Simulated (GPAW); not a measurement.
**Local fields in the dielectric function of CsPbCl3 (Pm-3m)**

Wanted: the dielectric function of CsPbCl3 (Pm-3m), with cost.

Program: GPAW 26.7.0. Level of theory: PBE and many-body steps on it, plane waves. Results are calculated unless marked as measured.

Report form: the programs' logs are mostly left out.

**1. Starting point**

It takes space group Pm-3m (No. 221, cubic). Conventional cell: a = 5.605 Å, b = 5.605 Å, c = 5.605 Å, α = 90.00°, β = 90.00°, γ = 90.00°. Nearest to Cs lie 12 Cl at 3.96 Å. Nearest to Pb lie 6 Cl at 2.80 Å. Nearest to Cl lie 2 Pb at 2.80 Å and 4 Cs at 3.96 Å. Farther neighbours and most contacts between anions are not listed.

Structure file:

```cif
data_structure
_symmetry_space_group_name_H-M 'P 1'
_symmetry_Int_Tables_number 1
_cell_length_a 5.6050
_cell_length_b 5.6050
_cell_length_c 5.6050
_cell_angle_alpha 90.000
_cell_angle_beta 90.000
_cell_angle_gamma 90.000
_cell_volume 176.09
loop_
_atom_site_label
_atom_site_type_symbol
_atom_site_fract_x
_atom_site_fract_y
_atom_site_fract_z
_atom_site_occupancy
Cs1 Cs 0.00000 0.00000 0.00000 1
Pb2 Pb 0.50000 0.50000 0.50000 1
Cl3 Cl 0.50000 0.50000 0.00000 1
Cl4 Cl 0.00000 0.50000 0.50000 1
Cl5 Cl 0.50000 0.00000 0.50000 1
```

The cell and positions come from the Crystallography Open Database and are kept as given unless a step says otherwise. Spin-orbit coupling is left out unless a step names it.

**2. Empty states on the mesh, 6×6×6 mesh, 234 bands**

This step: GPAW 26.7.0; DFT, PBE, plane waves, PAW.

The sums over transitions need many empty states on a uniform mesh; this step solves for them.

run.py

```python
import json
import numpy as np
from gpaw.mpi import world
from gpaw import GPAW

calc = GPAW('gs.gpw').fixed_density(kpts={'size': (6, 6, 6), 'gamma': True},
    nbands=273,
    convergence={'bands': 234},
    txt='nscf.txt')
calc.write('full.gpw', mode='all')
res = {}
kpts = calc.get_ibz_k_points()
res['kpts'] = kpts
res['eigenvalues'] = [calc.get_eigenvalues(kpt=k) for k in range(len(kpts))]
res['n_electrons'] = calc.get_number_of_electrons()

if world.rank == 0:
    with open('result.json', 'w') as f:
        json.dump(res, f, default=lambda x: x.tolist())
```

Started as:

```sh
$ mpirun -n 4 gpaw python run.py
```

It took 3.9 min on 4 MPI ranks of Arm Neoverse V1, shared host; peak memory 1.3 GiB; 16 min of CPU time.

Numbers from this step:

```
gap                                                           : 1.868 eV
k of the valence top                                          : 0.5, 0.5, 0.5
k of the conduction bottom                                    : 0.5, 0.5, 0.5
least direct gap                                              : 1.868 eV
k points computed                                             : 20
lowest point of the top converged band, above the valence top : 59.9614 eV
```

On this mesh the gap is 1.868 eV.

**3. RPA response**

The response function is computed on a frequency grid, with local fields up to the given cutoff.

This step: linear response, RPA, on PBE, plane waves, PAW.

run.py

```python
import json
import numpy as np
from gpaw.mpi import world
from gpaw.response.df import DielectricFunction

df = DielectricFunction('full.gpw',
    ecut=50,
    nbands=234,
    eta=0.2,
    frequencies={'type': 'nonlinear', 'domega0': 0.05, 'omega2': 10.0},
    intraband=False,
    txt='df.txt')
res = {'optical': {}, 'eels': []}
for d in 'x':
    y0, y = df.get_dielectric_function(direction=d, xc='RPA', filename=None)
    res['optical'][d] = [y0.real, y0.imag, y.real, y.imag]
res['w'] = df.get_frequencies()
for q_c in [[0.1666666667, 0, 0], [0.5, 0, 0], [0.8333333333, 0, 0], [1.1666666667, 0, 0]]:
    res['eels'].append(df.get_eels_spectrum(q_c=q_c, xc='RPA', filename=None))

if world.rank == 0:
    with open('result.json', 'w') as f:
        json.dump(res, f, default=lambda x: x.tolist())
```

Started as:

```sh
$ mpirun -n 4 gpaw python run.py
```

Run time: 2.2 min. Hardware: 4 MPI ranks; peak memory 2.7 GiB.

This step gave:

```yaml
eps_at_zero_frequency: 3.931
the_same_without_local_fields: 4.464
```

The static value is 3.93.

The ε₂ has structure finer than the step of the table below, so its rows give means over 1 eV, whole bins alone (the curve runs from 0 to 39.8 eV). Peaks (eV: height): xx, no local fields 3.6: 3.47, 4.4: 3.16, 8.0: 2.99, 11.0: 2.91, 14.4: 3.06; xx, local fields 3.6: 3.18, 4.4: 3.00, 8.0: 2.03, 11.2: 1.78.

RPA, broadening 0.2 eV. The ε₂ by photon energy; means over each step:

| photon energy (eV) | xx, no local fields | xx, local fields |
| --- | --- | --- |
| 1 | 0.118 | 0.107 |
| 2 | 0.882 | 0.803 |
| 3 | 2.35 | 2.13 |
| 4 | 2.95 | 2.75 |
| 5 | 2.90 | 2.70 |
| 6 | 2.59 | 2.33 |
| 7 | 2.27 | 1.83 |
| 8 | 2.69 | 1.85 |
| 9 | 2.10 | 1.58 |
| 10 | 1.81 | 1.12 |
| 11 | 2.57 | 1.49 |
| 12 | 2.19 | 1.26 |
| 13 | 2.51 | 1.32 |
| 14 | 2.90 | 1.21 |
| 15 | 1.85 | 1.33 |
| 16 | 1.01 | 1.16 |
| 17 | 0.853 | 0.973 |
| 18 | 0.676 | 0.819 |
| 19 | 0.548 | 0.699 |
| 20 | 0.539 | 0.590 |
| 21 | 0.482 | 0.594 |
| 22 | 0.387 | 0.655 |
| 23 | 0.258 | 0.547 |
| 24 | 0.180 | 0.406 |
| 25 | 0.173 | 0.376 |
| 26 | 0.143 | 0.375 |
| 27 | 0.113 | 0.312 |
| 28 | 0.108 | 0.291 |
| 29 | 0.0867 | 0.300 |
| 30 | 0.0790 | 0.244 |
| 31 | 0.0752 | 0.200 |
| 32 | 0.0659 | 0.159 |
| 33 | 0.0610 | 0.139 |
| 34 | 0.0624 | 0.128 |
| 35 | 0.0623 | 0.108 |
| 36 | 0.0663 | 0.102 |
| 37 | 0.0616 | 0.0851 |
| 38 | 0.0574 | 0.0721 |
| 39 | 0.0546 | 0.0627 |

The loss function, xx has structure finer than the step of the table below, so its rows give means over 2 eV, whole bins alone (the curve runs from 0 to 39.8 eV). Peaks (eV: height): 9.2: 0.530, 18.8: 0.969, 23.4: 1.03.

Optical limit, local fields. The loss function, xx by energy loss; means over each step:

| energy loss (eV) | loss function, xx |
| --- | --- |
| 2 | 0.0363 |
| 4 | 0.155 |
| 6 | 0.290 |
| 8 | 0.363 |
| 10 | 0.421 |
| 12 | 0.456 |
| 14 | 0.510 |
| 16 | 0.682 |
| 18 | 0.874 |
| 20 | 0.846 |
| 22 | 0.837 |
| 24 | 0.896 |
| 26 | 0.730 |
| 28 | 0.601 |
| 30 | 0.556 |
| 32 | 0.357 |
| 34 | 0.250 |
| 36 | 0.181 |
| 38 | 0.123 |

The -Im 1/eps(q) has structure finer than the step of the table below, so its rows give means over 2 eV, whole bins alone (the curve runs from 0 to 39.8 eV). Peaks (eV: height): q = 0.187 1/A 9.4: 0.517, 18.8: 0.963, 23.4: 0.989; q = 0.560 1/A 19.0: 0.925, 23.4: 1.01; q = 0.934 1/A 23.8: 0.961; q = 1.308 1/A 24.8: 0.742.

RPA, local fields; q along the first reciprocal vector. Table of -Im 1/eps(q) by energy loss; means over each step:

| energy loss (eV) | q = 0.187 1/A | q = 0.560 1/A | q = 0.934 1/A | q = 1.308 1/A |
| --- | --- | --- | --- | --- |
| 2 | 0.0135 | 0.00280 | 0.00192 | 0.00113 |
| 4 | 0.0937 | 0.0187 | 0.00897 | 0.00482 |
| 6 | 0.257 | 0.0820 | 0.0522 | 0.0311 |
| 8 | 0.354 | 0.242 | 0.117 | 0.0729 |
| 10 | 0.409 | 0.327 | 0.188 | 0.114 |
| 12 | 0.441 | 0.343 | 0.262 | 0.155 |
| 14 | 0.501 | 0.438 | 0.292 | 0.196 |
| 16 | 0.666 | 0.590 | 0.419 | 0.290 |
| 18 | 0.855 | 0.780 | 0.567 | 0.353 |
| 20 | 0.824 | 0.814 | 0.665 | 0.395 |
| 22 | 0.819 | 0.822 | 0.750 | 0.520 |
| 24 | 0.851 | 0.880 | 0.890 | 0.711 |
| 26 | 0.695 | 0.718 | 0.755 | 0.707 |
| 28 | 0.570 | 0.572 | 0.613 | 0.648 |
| 30 | 0.528 | 0.506 | 0.524 | 0.581 |
| 32 | 0.348 | 0.342 | 0.367 | 0.423 |
| 34 | 0.241 | 0.250 | 0.279 | 0.338 |
| 36 | 0.184 | 0.203 | 0.229 | 0.274 |
| 38 | 0.135 | 0.153 | 0.179 | 0.216 |

**4. ALDA response**

This step: linear response, ALDA, on PBE, plane waves, PAW.

Edit run.py of step 3 so:

```diff
@@ -14,7 +14,7 @@
 for d in 'x':
-    y0, y = df.get_dielectric_function(direction=d, xc='RPA', filename=None)
+    y0, y = df.get_dielectric_function(direction=d, xc='ALDA', filename=None)
     res['optical'][d] = [y0.real, y0.imag, y.real, y.imag]
 res['w'] = df.get_frequencies()
-for q_c in [[0.1666666667, 0, 0], [0.5, 0, 0], [0.8333333333, 0, 0], [1.1666666667, 0, 0]]:
-    res['eels'].append(df.get_eels_spectrum(q_c=q_c, xc='RPA', filename=None))
+for q_c in [[0.8333333333, 0, 0]]:
+    res['eels'].append(df.get_eels_spectrum(q_c=q_c, xc='ALDA', filename=None))
```

Started as:

```sh
$ mpirun -n 4 gpaw python run.py
```

The job ended after 64 s (4 MPI ranks; peak memory 3 GiB; 4.3 min of CPU time).

Numbers from this step:

| Quantity | Value |
| --- | --- |
| ε at zero frequency | 4.078 |
| the same without local fields | 4.464 |

The static value is 4.08.

**5. RPA response, local-field cutoff (6×6×6 mesh, 234 bands, screening to 5 eV, broadening 0.2 eV)**

This step: linear response, RPA, on PBE, plane waves, PAW.

Edit run.py of step 4 so:

```diff
@@ -6,3 +6,3 @@
 df = DielectricFunction('full.gpw',
-    ecut=50,
+    ecut=5,
     nbands=234,
@@ -14,3 +14,3 @@
 for d in 'x':
-    y0, y = df.get_dielectric_function(direction=d, xc='ALDA', filename=None)
+    y0, y = df.get_dielectric_function(direction=d, xc='RPA', filename=None)
     res['optical'][d] = [y0.real, y0.imag, y.real, y.imag]
@@ -18,3 +18,3 @@
 for q_c in [[0.8333333333, 0, 0]]:
-    res['eels'].append(df.get_eels_spectrum(q_c=q_c, xc='ALDA', filename=None))
+    res['eels'].append(df.get_eels_spectrum(q_c=q_c, xc='RPA', filename=None))
```

Started as:

```sh
$ mpirun -n 4 gpaw python run.py
```

It took 48 s on 4 MPI ranks; peak memory 1.7 GiB.

Numbers from this step:

```yaml
eps_at_zero_frequency: 4.429
the_same_without_local_fields: 4.464
```

The static value is 4.43.

The ε₂ has structure finer than the step of the table below, so its rows give means over 1 eV, whole bins alone (the curve runs from 0 to 39.8 eV). Peaks (eV: height): xx, no local fields 3.6: 3.47, 4.4: 3.16, 8.0: 2.99, 11.0: 2.91, 14.4: 3.06; xx, local fields 3.6: 3.45, 4.4: 3.16, 8.0: 2.68, 11.0: 2.81, 13.2: 3.39.

RPA, broadening 0.2 eV. The ε₂ by photon energy; means over each step:

| photon energy (eV) | xx, no local fields | xx, local fields |
| --- | --- | --- |
| 1 | 0.118 | 0.117 |
| 2 | 0.882 | 0.874 |
| 3 | 2.35 | 2.33 |
| 4 | 2.95 | 2.93 |
| 5 | 2.90 | 2.92 |
| 6 | 2.59 | 2.61 |
| 7 | 2.27 | 2.19 |
| 8 | 2.69 | 2.42 |
| 9 | 2.10 | 1.98 |
| 10 | 1.81 | 1.74 |
| 11 | 2.57 | 2.44 |
| 12 | 2.19 | 2.25 |
| 13 | 2.51 | 3.15 |
| 14 | 2.90 | 2.52 |
| 15 | 1.85 | 1.88 |
| 16 | 1.01 | 1.02 |
| 17 | 0.853 | 0.857 |
| 18 | 0.676 | 0.673 |
| 19 | 0.548 | 0.536 |
| 20 | 0.539 | 0.537 |
| 21 | 0.482 | 0.484 |
| 22 | 0.387 | 0.387 |
| 23 | 0.258 | 0.261 |
| 24 | 0.180 | 0.180 |
| 25 | 0.173 | 0.173 |
| 26 | 0.143 | 0.142 |
| 27 | 0.113 | 0.111 |
| 28 | 0.108 | 0.103 |
| 29 | 0.0867 | 0.0863 |
| 30 | 0.0790 | 0.0784 |
| 31 | 0.0752 | 0.0735 |
| 32 | 0.0659 | 0.0646 |
| 33 | 0.0610 | 0.0598 |
| 34 | 0.0624 | 0.0593 |
| 35 | 0.0623 | 0.0588 |
| 36 | 0.0663 | 0.0633 |
| 37 | 0.0616 | 0.0586 |
| 38 | 0.0574 | 0.0558 |
| 39 | 0.0546 | 0.0528 |

**6. RPA response, fewer bands (6×6×6 mesh, 24 bands, screening to 50 eV, broadening 0.2 eV)**

Edit run.py of step 5 so:

```diff
@@ -6,4 +6,4 @@
 df = DielectricFunction('full.gpw',
-    ecut=5,
-    nbands=234,
+    ecut=50,
+    nbands=24,
     eta=0.2,
@@ -17,3 +17,3 @@
 res['w'] = df.get_frequencies()
-for q_c in [[0.8333333333, 0, 0]]:
+for q_c in []:
     res['eels'].append(df.get_eels_spectrum(q_c=q_c, xc='RPA', filename=None))
```

Started as:

```sh
$ mpirun -n 4 gpaw python run.py
```

Run time: 6.1 s. Hardware: 4 MPI ranks; peak memory 1.8 GiB; 24 s of CPU time.

Numbers from this step:

- ε at zero frequency: 2.935
- the same without local fields: 3.024

**7. RPA response, scissors (6×6×6 mesh, 234 bands, screening to 50 eV, broadening 0.2 eV)**

Edit run.py of step 6 so:

```diff
@@ -7,3 +7,3 @@
     ecut=50,
-    nbands=24,
+    nbands=234,
     eta=0.2,
@@ -11,2 +11,3 @@
     intraband=False,
+    eshift=0.5,
     txt='df.txt')
```

Started as:

```sh
$ mpirun -n 4 gpaw python run.py
```

The job ended after 27 s (4 MPI ranks; peak memory 2.7 GiB).

This step gave:

- ε at zero frequency: 3.672
- the same without local fields: 4.160

The static value is 3.67.

The ε₂ has structure finer than the step of the table below, so its rows give means over 2 eV, whole bins alone (the curve runs from 0 to 39.8 eV). Peaks (eV: height): xx, no local fields 3.6: 2.92, 4.2: 3.38, 4.8: 3.17, 8.6: 2.94, 11.6: 2.89, 14.8: 3.01; xx, local fields 3.6: 2.68, 4.2: 3.17, 4.8: 2.97, 8.6: 2.04, 11.8: 1.72, 16.0: 1.54.

RPA, broadening 0.2 eV. The ε₂ by photon energy; means over each step:

| photon energy (eV) | xx, no local fields | xx, local fields |
| --- | --- | --- |
| 2 | 0.508 | 0.463 |
| 4 | 2.65 | 2.45 |
| 6 | 2.75 | 2.52 |
| 8 | 2.48 | 1.85 |
| 10 | 1.95 | 1.35 |
| 12 | 2.38 | 1.38 |
| 14 | 2.71 | 1.27 |
| 16 | 1.43 | 1.25 |
| 18 | 0.765 | 0.901 |
| 20 | 0.544 | 0.647 |
| 22 | 0.435 | 0.629 |
| 24 | 0.219 | 0.481 |
| 26 | 0.159 | 0.380 |
| 28 | 0.111 | 0.305 |
| 30 | 0.0828 | 0.276 |
| 32 | 0.0706 | 0.183 |
| 34 | 0.0618 | 0.135 |
| 36 | 0.0642 | 0.106 |
| 38 | 0.0596 | 0.0794 |

**8. RPA response, no empty band (6×6×6 mesh, 22 bands, screening to 30 eV, broadening 0.2 eV)**

Edit run.py of step 7 so:

```diff
@@ -6,4 +6,4 @@
 df = DielectricFunction('full.gpw',
-    ecut=50,
-    nbands=234,
+    ecut=30,
+    nbands=22,
     eta=0.2,
@@ -11,3 +11,2 @@
     intraband=False,
-    eshift=0.5,
     txt='df.txt')
```

Started as:

```sh
$ mpirun -n 4 gpaw python run.py
```

It took 4.8 s on 4 MPI ranks; peak memory 1.4 GiB.

This step gave:

- ε at zero frequency: 1
- the same without local fields: 1

The run ended normally, though the input holds a fault or crude settings.

The fault put into this input: no empty band.

**9. The runs together**

Times are wall times on 4 MPI ranks of Arm Neoverse V1, shared host, good to a factor of about two.

| run | ε(0) | without local fields | time |
| --- | --- | --- | --- |
| RPA response | 3.93 | 4.46 | 2.2 min |
| ALDA response | 4.08 | 4.46 | 64 s |
| RPA response, local-field cutoff (6×6×6 mesh, 234 bands, screening to 5 eV, broadening 0.2 eV) | 4.43 | 4.46 | 48 s |
| RPA response, fewer bands (6×6×6 mesh, 24 bands, screening to 50 eV, broadening 0.2 eV) | 2.93 | 3.02 | 6.1 s |
| RPA response, scissors (6×6×6 mesh, 234 bands, screening to 50 eV, broadening 0.2 eV) | 3.67 | 4.16 | 27 s |

**10. Summary of results**

| Item | Value |
| --- | --- |
| RPA response | ε(0) 3.93 |
| ALDA response | ε(0) 4.08 |
| RPA response, local-field cutoff (6×6×6 mesh, 234 bands, screening to 5 eV, broadening 0.2 eV) | ε(0) 4.43 |
| RPA response, fewer bands (6×6×6 mesh, 24 bands, screening to 50 eV, broadening 0.2 eV) | ε(0) 2.93 |
| RPA response, scissors (6×6×6 mesh, 234 bands, screening to 50 eV, broadening 0.2 eV) | ε(0) 3.67 |

In words: In the optical limit the electronic ε(0) is 3.93, against 4.46 without local fields. ALDA response: ε(0) = 4.08. RPA response, local-field cutoff (6×6×6 mesh, 234 bands, screening to 5 eV, broadening 0.2 eV): ε(0) = 4.43. RPA response, fewer bands (6×6×6 mesh, 24 bands, screening to 50 eV, broadening 0.2 eV): ε(0) = 2.93. RPA response, scissors (6×6×6 mesh, 234 bands, screening to 50 eV, broadening 0.2 eV): ε(0) = 3.67. ε(0) converges slowly with a Γ-centred mesh, and this one is not shown settled. Unless a shift is named, the levels are those of the density functional, and only a kernel with a long-range part can bind an exciton.

[Paths, hosts, dates, memory and timing lines, banners, echoed tables and standing remarks are left out of the program output.]

[Logs are printed without paths, hosts, clocks, repeated set-up lines and the standing remarks that a program may print on its own settings, such as how far it seeks lower states.]

[Runs of the session that timed out or met a known fault of the program may be left out.]

[Hosts, paths, dates, database ids (printed as entryN), source tags and the programs' standing remarks are cut or masked in the printed files.]
